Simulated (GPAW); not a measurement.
# Li: what the settings do to the optical spectrum

Settings are changed, step by step, from a base run on Li.

Method: DFT, PBE, plane-wave PAW (GPAW data sets), scalar-relativistic, RPA, optical limit, in GPAW 26.7.0.

## Step 1: Starting point

It takes space group Im-3m (No. 229, cubic). The conventional cell has a = 3.509 Å, b = 3.509 Å, c = 3.509 Å, α = 90.00°, β = 90.00°, γ = 90.00°. Nearest to Li lie 8 Li at 3.04 Å.

## Step 2: Ground state

First the ground state: is it a metal or has it a gap?

This step: DFT, PBE, plane-wave PAW (GPAW data sets), scalar-relativistic, ground state (GPAW 26.7.0).

gs.py reads:

```python
from ase import Atoms
from ase.dft.bandgap import bandgap
from gpaw import GPAW, PW, FermiDirac

atoms = Atoms(['Li'],
              cell=[[-1.754650000000, 1.754650000000, 1.754650000000],
                    [1.754650000000, -1.754650000000, 1.754650000000],
                    [1.754650000000, 1.754650000000, -1.754650000000]],
              scaled_positions=[[0.000000000000, 0.000000000000, 0.000000000000]],
              pbc=[True, True, True])
atoms.calc = GPAW(mode=PW(450), xc='PBE', kpts={'size': (9, 9, 9), 'gamma': True},
                  occupations=FermiDirac(0.05), maxiter=150, txt='gs.txt')
print('energy (eV)', atoms.get_potential_energy())
print('Fermi level (eV)', atoms.calc.get_fermi_level())
print('valence electrons', atoms.calc.get_number_of_electrons())
print('gap (eV)', bandgap(atoms.calc, output=None)[0])
print('direct gap (eV)', bandgap(atoms.calc, direct=True, output=None)[0])
atoms.calc.write('gs.gpw')
```

Command:

```
> OMP_NUM_THREADS=1 python gs.py
```

Numbers of over 12 decimals in the logs are rounded to 6 here.

The log of the run:

```text
__  _  _
 | _ |_)|_||  |
 |__||  | ||/\| - 26.7.0

Versions:
  Python: 3.12.14
  ASE:    3.29.0
  Numpy:  2.5.5
  Scipy:  1.18.1
  Libxc:  7.0.0

Input parameters:
  mode=PW(ecut=450.000000),
  kpts=MonkhorstPack(size=(9, 9, 9), gamma=True),
  maxiter=150,
  occupations=Occupations(name='fermi-dirac', width=0.05, fixmagmom=False),
  xc=XC(name='PBE')

Diagonalizing LCAO Hamiltonian
Converting LCAO to pw mode

       Li
[...]
Fermi level: 0.164
Eigenvalues  # (at kpt = [0.000, 0.000, 0.000])
| band index |      eig [eV] | occ [0-2] |
|          0 |        -3.302 |     2.000 |
|          1 |        14.244 |     0.000 |
|          2 |        14.244 |     0.000 |
|          3 |        14.244 |     0.000 |

No gap
No difference between direct/indirect transitions

--- standard output ---
energy (eV) -1.900257
Fermi level (eV) 0.164005
valence electrons 1.0
gap (eV) 0.0
direct gap (eV) 0.0
[key lines of the parts left out:]
Converged in 7 steps
Free energy:      -1.902818
dipole moment: (-1.009878, -1.009878, -1.009878)  # |e|*Ang
```

Run time: 1.7 s. Hardware: 1 thread of Arm Neoverse V2, shared host; peak memory 0.11 GiB.

Numbers from this step:

```
energy       : -1.900 eV
Fermi energy : 0.1640 eV
electrons    : 1
```

There are states at the Fermi level within the smearing, so the occupations stay smeared and the carriers get a Drude term.

## Step 3: Bands for the response

The response needs many more empty bands than the density does.

This step: DFT, PBE, plane-wave PAW (GPAW data sets), scalar-relativistic, bands at fixed density (GPAW 26.7.0).

nscf.py reads:

```python
from ase.dft.bandgap import bandgap
from gpaw import GPAW, FermiDirac

calc = GPAW('gs.gpw').fixed_density(kpts={'size': (20, 20, 20), 'gamma': True}, nbands=21, convergence={'bands': 15},
                                    occupations=FermiDirac(0.05), txt='nscf.txt')
print('gap (eV)', bandgap(calc, output=None)[0])
print('direct gap (eV)', bandgap(calc, direct=True, output=None)[0])
print('top band over the Fermi level (eV)', min(calc.get_eigenvalues(kpt=k)[14] for k in range(len(calc.get_ibz_k_points()))) - calc.get_fermi_level())
calc.write('full.gpw', mode='all')
```

Command:

```
> OMP_NUM_THREADS=1 python nscf.py
```

The log of the run:

```text
Diagonalizing LCAO Hamiltonian
Converting LCAO to pw mode
convergence criteria:
- Maximum integral of absolute [eigenst]ate change: 4e-08 eV^2 / valence electron
maximum number of iterations: 150

SCF iterations
|iter     |      energy | eigst |  dens |
|iter:   1||             | +4.22 |       |
|iter:   2||             | +2.34 |       |
|iter:   3||             | -0.54 |       |
[...]
|iter:   7||             | -6.53 |       |
|iter:   8||             | -7.26 |       |
|iter:   9||             | -7.81c|       |
SCF steps: 9
  __  _  _
 | _ |_)|_||  |
 |__||  | ||/\| - 26.7.0

Versions:
  Python: 3.12.14
  ASE:    3.29.0
  Numpy:  2.5.5
  Scipy:  1.18.1
  Libxc:  7.0.0

Input parameters:
  mode=PW(ecut=450.000000),
  convergence={'bands': 15},
  gpts=array([15, 15, 15]),
  kpts=MonkhorstPack(size=(20, 20, 20), gamma=True),
  maxiter=150,
  nbands=21,
  occupations=Occupations(name='fermi-dirac', width=0.05, fixmagmom=False),
  parallel={},
  xc=XC(name='PBE')

--- standard output ---
gap (eV) 0.0
direct gap (eV) 0.0
top band over the Fermi level (eV) 29.045333
```

It took 25 s on 1 thread; peak memory 0.17 GiB.

## Step 4: Dielectric function, RPA

Transitions between filled and empty bands, summed over the zone, give the optical response, so mesh, band count and broadening shape it.

The induced potential is part of this response.

This step: DFT, PBE, plane-wave PAW (GPAW data sets), scalar-relativistic, RPA, optical limit (GPAW 26.7.0).

df.py reads:

```python
from gpaw.response.df import DielectricFunction

df = DielectricFunction('full.gpw', frequencies={'type': 'nonlinear', 'domega0': 0.03, 'omega2': 8},
                        ecut=50,
                        eta=0.1,
                        nbands=15,
                        rate=0.05,
                        txt='df.txt')
for direction in ['x']:
    df.get_dielectric_function(xc='RPA', direction=direction, filename=f'df_{direction}.csv')
```

Command:

```
> OMP_NUM_THREADS=1 python df.py
```

The log of the run:

```text
Using integrator: PointIntegrator
NonLinearFrequencyDescriptor(from 0.000 to 52.646 eV, 472 points)
Nonperiodic BCs:  [False False False]
Using integrator: PointIntegrator
NonLinearFrequencyDescriptor(from 0.000 to 52.646 eV, 472 points)
Nonperiodic BCs:  [False False False]
Using integrator: PointIntegrator

Calculating chi0 body with:
    Ground state adapter containing:
    Number of spins: 1
    Number of kpoints: 8000
    Number of irreducible kpoints: 256
    Number of completely occupied states: 0
    Number of partially occupied states: 1

[...]
Integral kind: spectral function wings

Calculating drude chi0 with:
    Number of frequency points:472
    Plasma frequency decay rate: 0.05 eV

    Ground state adapter containing:
    Number of spins: 1
    Number of kpoints: 8000
    Number of irreducible kpoints: 256
    Number of completely occupied states: 0
    Number of partially occupied states: 1

Symmetries of q_c:
    Direct symmetries (Uq -> q): 48
    Indirect symmetries (TUq -> q): 0
In total 48 allowed symmetries.

256 groups of equivalent kpoints. 96.8% reduction.

Integral kind: intraband
Plasma frequency:
[[6.7-0.j 0. +0.j 0. +0.j]
 [0. +0.j 6.7-0.j 0. -0.j]
 [0. -0.j 0. -0.j 6.7-0.j]]
```

It took 3.5 s on 1 thread; peak memory 0.14 GiB.

This step gave:

| Quantity | Value |
| --- | --- |
| main peak of the optical conductivity above 1 eV, first axis | 4.867 eV |
| centre of weight of the strongest loss peak in the window | 7.213 eV |

Im ε, E ∥ x against photon energy; read off at these points:

| photon energy (eV) | Im ε, E ∥ x |
| --- | --- |
| 1 | 4.48 |
| 2 | 0.570 |
| 3 | 0.226 |
| 4 | 1.12 |
| 5 | 0.765 |
| 6 | 0.276 |
| 7 | 0.204 |
| 8 | 0.215 |
| 9 | 0.161 |
| 10 | 0.129 |
| 11 | 0.0979 |
| 12 | 0.0996 |
| 13 | 0.0907 |
| 14 | 0.0861 |
| 15 | 0.0673 |
| 16 | 0.0373 |
| 17 | 0.0270 |
| 18 | 0.0182 |
| 19 | 0.0250 |

## Step 5: Fewer bands

Transitions reach only as high as the empty bands summed, and the bands left out also lower the static response.

Edit df.py of step 4 so:

```diff
@@ -5,3 +5,3 @@
                         eta=0.1,
-                        nbands=15,
+                        nbands=5,
                         rate=0.05,
```

Command:

```
> OMP_NUM_THREADS=1 python df.py
```

The log of the run:

```text
Using integrator: PointIntegrator
NonLinearFrequencyDescriptor(from 0.000 to 26.604 eV, 374 points)
Nonperiodic BCs:  [False False False]
Using integrator: PointIntegrator
NonLinearFrequencyDescriptor(from 0.000 to 26.604 eV, 374 points)
Nonperiodic BCs:  [False False False]
Using integrator: PointIntegrator

Calculating chi0 body with:
    Ground state adapter containing:
    Number of spins: 1
    Number of kpoints: 8000
    Number of irreducible kpoints: 256
    Number of completely occupied states: 0
    Number of partially occupied states: 1

[...]
Integral kind: spectral function wings

Calculating drude chi0 with:
    Number of frequency points:374
    Plasma frequency decay rate: 0.05 eV

    Ground state adapter containing:
    Number of spins: 1
    Number of kpoints: 8000
    Number of irreducible kpoints: 256
    Number of completely occupied states: 0
    Number of partially occupied states: 1

Symmetries of q_c:
    Direct symmetries (Uq -> q): 48
    Indirect symmetries (TUq -> q): 0
In total 48 allowed symmetries.

256 groups of equivalent kpoints. 96.8% reduction.

Integral kind: intraband
Plasma frequency:
[[6.7-0.j 0. +0.j 0. +0.j]
 [0. +0.j 6.7-0.j 0. -0.j]
 [0. -0.j 0. -0.j 6.7-0.j]]
```

Elapsed: 2.7 s, on 1 thread; peak memory 0.14 GiB.

Numbers from this step:

- centre of weight of the strongest loss peak in the window: 7.225 eV

The runs together. Im ε against photon energy; read off at these points:

| photon energy (eV) | base run | fewer bands |
| --- | --- | --- |
| 1 | 4.48 | 4.48 |
| 2 | 0.570 | 0.570 |
| 3 | 0.226 | 0.225 |
| 4 | 1.12 | 1.12 |
| 5 | 0.765 | 0.765 |
| 6 | 0.276 | 0.277 |
| 7 | 0.204 | 0.204 |
| 8 | 0.215 | 0.215 |
| 9 | 0.161 | 0.162 |
| 10 | 0.129 | 0.130 |
| 11 | 0.0979 | 0.0984 |
| 12 | 0.0996 | 0.100 |
| 13 | 0.0907 | - |
| 14 | 0.0861 | - |
| 15 | 0.0673 | - |
| 16 | 0.0373 | - |
| 17 | 0.0270 | - |
| 18 | 0.0182 | - |
| 19 | 0.0250 | - |

The conductivity's main peak above 1 eV stays at 4.87 eV and the centre of weight of the strongest loss peak hardly moves (7.213 to 7.225 eV), at about the same cost with the bands' step included (this step alone took 2.7 s, against 3.5 s).

## Step 6: A changed input

In this try the input is made faulty on purpose, to show what that does.

Edit df.py of step 5 so:

```diff
@@ -5,3 +5,3 @@
                         eta=0.1,
-                        nbands=5,
+                        nbands=75,
                         rate=0.05,
```

Command:

```
> OMP_NUM_THREADS=1 python df.py
```

The log of the run:

```text

--- standard output ---
[traceback left out]
AssertionError: (75, 21)
```

It took 1.2 s on 1 thread; peak memory 0.12 GiB.

The run ended with an error.

The fault put into the input: more bands than the ground-state file holds.

The base run's input doesn't have this fault.

## Step 7: Tetrahedron sum

Another way to do the sum over the zone.

Edit df.py of step 6 so:

```diff
@@ -5,3 +5,4 @@
                         eta=0.1,
-                        nbands=75,
+                        nbands=15,
+                        integrationmode='tetrahedron integration',
                         rate=0.05,
```

Command:

```
> OMP_NUM_THREADS=1 python df.py
```

The log of the run:

```text
Using integrator: TetrahedronIntegrator
NonLinearFrequencyDescriptor(from 0.000 to 52.646 eV, 472 points)
Nonperiodic BCs:  [False False False]
Using integrator: TetrahedronIntegrator
NonLinearFrequencyDescriptor(from 0.000 to 52.646 eV, 472 points)
Nonperiodic BCs:  [False False False]
Using integrator: TetrahedronIntegrator

Calculating chi0 body with:
    Ground state adapter containing:
    Number of spins: 1
    Number of kpoints: 8000
    Number of irreducible kpoints: 256
    Number of completely occupied states: 0
    Number of partially occupied states: 1

[...]
In total 48 allowed symmetries.

256 groups of equivalent kpoints. 96.8% reduction.

Calculating drude chi0 with:
    Number of frequency points:472
    Plasma frequency decay rate: 0.05 eV

    Ground state adapter containing:
    Number of spins: 1
    Number of kpoints: 8000
    Number of irreducible kpoints: 256
    Number of completely occupied states: 0
    Number of partially occupied states: 1

Symmetries of q_c:
    Direct symmetries (Uq -> q): 48
    Indirect symmetries (TUq -> q): 0
In total 48 allowed symmetries.

256 groups of equivalent kpoints. 96.8% reduction.

Plasma frequency:
[[6.49+0.j 0.  +0.j 0.  +0.j]
 [0.  +0.j 6.49+0.j 0.  -0.j]
 [0.  -0.j 0.  +0.j 6.49+0.j]]
```

Run time: 5.4 s. Hardware: 1 thread; peak memory 0.16 GiB.

Numbers from this step:

| Item | Value |
| --- | --- |
| main peak of the optical conductivity above 1 eV, first axis | 4.786 eV |
| centre of weight of the strongest loss peak in the window | 7.075 eV |

The tetrahedron sum gives smoother curves; where it departs from the point sum, at least one of the two isn't converged on this mesh.

The runs together. Im ε against photon energy; read off at these points:

| photon energy (eV) | base run | tetrahedron sum |
| --- | --- | --- |
| 0.5 | 35.4 | 33.2 |
| 1.0 | 4.48 | 4.20 |
| 1.5 | 1.33 | 1.25 |
| 2.0 | 0.570 | 0.537 |
| 2.5 | 0.305 | 0.295 |
| 3.0 | 0.226 | 0.315 |
| 3.5 | 0.472 | 0.501 |
| 4.0 | 1.12 | 0.664 |
| 4.5 | 0.496 | 0.724 |
| 5.0 | 0.765 | 0.663 |
| 5.5 | 0.562 | 0.547 |
| 6.0 | 0.276 | 0.435 |
| 6.5 | 0.382 | 0.351 |
| 7.0 | 0.204 | 0.302 |
| 7.5 | 0.282 | 0.278 |
| 8.0 | 0.215 | 0.254 |
| 8.5 | 0.238 | 0.224 |
| 9.0 | 0.161 | 0.203 |
| 9.5 | 0.212 | 0.189 |
| 10.0 | 0.129 | 0.172 |
| 10.5 | 0.171 | 0.152 |
| 11.0 | 0.0979 | 0.137 |
| 11.5 | 0.158 | 0.131 |
| 12.0 | 0.0996 | 0.126 |
| 12.5 | 0.140 | 0.116 |
| 13.0 | 0.0907 | 0.105 |
| 13.5 | 0.113 | 0.0934 |
| 14.0 | 0.0861 | 0.0805 |
| 14.5 | 0.0656 | 0.0691 |
| 15.0 | 0.0673 | 0.0583 |
| 15.5 | 0.0414 | 0.0481 |
| 16.0 | 0.0373 | 0.0397 |
| 16.5 | 0.0382 | 0.0329 |
| 17.0 | 0.0270 | 0.0266 |
| 17.5 | 0.0216 | 0.0189 |
| 18.0 | 0.0182 | 0.0193 |
| 18.5 | 0.0211 | 0.0217 |
| 19.0 | 0.0250 | 0.0231 |
| 19.5 | 0.0227 | 0.0212 |

The conductivity's main peak above 1 eV goes from 4.87 to 4.79 eV and the centre of weight of the strongest loss peak goes from 7.21 to 7.07 eV, at about the same cost with the bands' step included (this step alone took 5.4 s, against 3.5 s).

## Step 8: ALDA kernel

ALDA on top of RPA lets exchange and correlation respond too.

This step: DFT, PBE, plane-wave PAW (GPAW data sets), scalar-relativistic, linear-response TDDFT with the ALDA kernel, optical limit (GPAW 26.7.0).

df.py reads:

```python
from gpaw.response.df import DielectricFunction

df = DielectricFunction('full.gpw', frequencies={'type': 'nonlinear', 'domega0': 0.03, 'omega2': 8},
                        ecut=50,
                        eta=0.1,
                        nbands=15,
                        rate=0.05,
                        txt='df.txt')
for direction in ['x']:
    df.get_dielectric_function(xc='ALDA', direction=direction, filename=f'df_{direction}.csv')
```

Command:

```
> OMP_NUM_THREADS=1 python df.py
```

The log of the run:

```text
Using integrator: PointIntegrator
NonLinearFrequencyDescriptor(from 0.000 to 52.646 eV, 472 points)
Nonperiodic BCs:  [False False False]
Using integrator: PointIntegrator
NonLinearFrequencyDescriptor(from 0.000 to 52.646 eV, 472 points)
Nonperiodic BCs:  [False False False]
Using integrator: PointIntegrator

Calculating chi0 body with:
    Ground state adapter containing:
    Number of spins: 1
    Number of kpoints: 8000
    Number of irreducible kpoints: 256
    Number of completely occupied states: 0
    Number of partially occupied states: 1

[...]
Integral kind: spectral function wings

Calculating drude chi0 with:
    Number of frequency points:472
    Plasma frequency decay rate: 0.05 eV

    Ground state adapter containing:
    Number of spins: 1
    Number of kpoints: 8000
    Number of irreducible kpoints: 256
    Number of completely occupied states: 0
    Number of partially occupied states: 1

Symmetries of q_c:
    Direct symmetries (Uq -> q): 48
    Indirect symmetries (TUq -> q): 0
In total 48 allowed symmetries.

256 groups of equivalent kpoints. 96.8% reduction.

Integral kind: intraband
Plasma frequency:
[[6.7-0.j 0. +0.j 0. +0.j]
 [0. +0.j 6.7-0.j 0. -0.j]
 [0. -0.j 0. -0.j 6.7-0.j]]
```

Run time: 3.7 s. Hardware: 1 thread; peak memory 0.16 GiB.

Numbers from this step:

```
main peak of the optical conductivity above 1 eV, first axis : 4.859 eV
centre of weight of the strongest loss peak in the window    : 7.261 eV
```

The runs together. The Im ε by photon energy; read off at these points:

| photon energy (eV) | base run | ALDA kernel |
| --- | --- | --- |
| 0.5 | 35.4 | 35.4 |
| 1.0 | 4.48 | 4.48 |
| 1.5 | 1.33 | 1.33 |
| 2.0 | 0.570 | 0.571 |
| 2.5 | 0.305 | 0.306 |
| 3.0 | 0.226 | 0.228 |
| 3.5 | 0.472 | 0.484 |
| 4.0 | 1.12 | 1.18 |
| 4.5 | 0.496 | 0.523 |
| 5.0 | 0.765 | 0.777 |
| 5.5 | 0.562 | 0.596 |
| 6.0 | 0.276 | 0.283 |
| 6.5 | 0.382 | 0.409 |
| 7.0 | 0.204 | 0.218 |
| 7.5 | 0.282 | 0.305 |
| 8.0 | 0.215 | 0.231 |
| 8.5 | 0.238 | 0.254 |
| 9.0 | 0.161 | 0.172 |
| 9.5 | 0.212 | 0.223 |
| 10.0 | 0.129 | 0.135 |
| 10.5 | 0.171 | 0.177 |
| 11.0 | 0.0979 | 0.103 |
| 11.5 | 0.158 | 0.164 |
| 12.0 | 0.0996 | 0.105 |
| 12.5 | 0.140 | 0.136 |
| 13.0 | 0.0907 | 0.0895 |
| 13.5 | 0.113 | 0.0951 |
| 14.0 | 0.0861 | 0.0777 |
| 14.5 | 0.0656 | 0.0530 |
| 15.0 | 0.0673 | 0.0544 |
| 15.5 | 0.0414 | 0.0342 |
| 16.0 | 0.0373 | 0.0295 |
| 16.5 | 0.0382 | 0.0312 |
| 17.0 | 0.0270 | 0.0222 |
| 17.5 | 0.0216 | 0.0168 |
| 18.0 | 0.0182 | 0.0142 |
| 18.5 | 0.0211 | 0.0158 |
| 19.0 | 0.0250 | 0.0203 |
| 19.5 | 0.0227 | 0.0166 |

The conductivity's main peak above 1 eV hardly moves (4.867 to 4.859 eV) and the centre of weight of the strongest loss peak goes from 7.21 to 7.26 eV, at about the same cost with the bands' step included (this step alone took 3.7 s, against 3.5 s).

[end of part 1 of 2]

[Machine, clock and banner lines and Python warnings are left out of the logs.]

[Logs are printed without paths, hosts, clocks, repeated set-up lines and the standing remarks that a program may print on its own settings, such as how far it seeks lower states.]

[Hosts, paths, dates, database ids (printed as entryN), source tags and the programs' standing remarks are cut or masked in the printed files.]
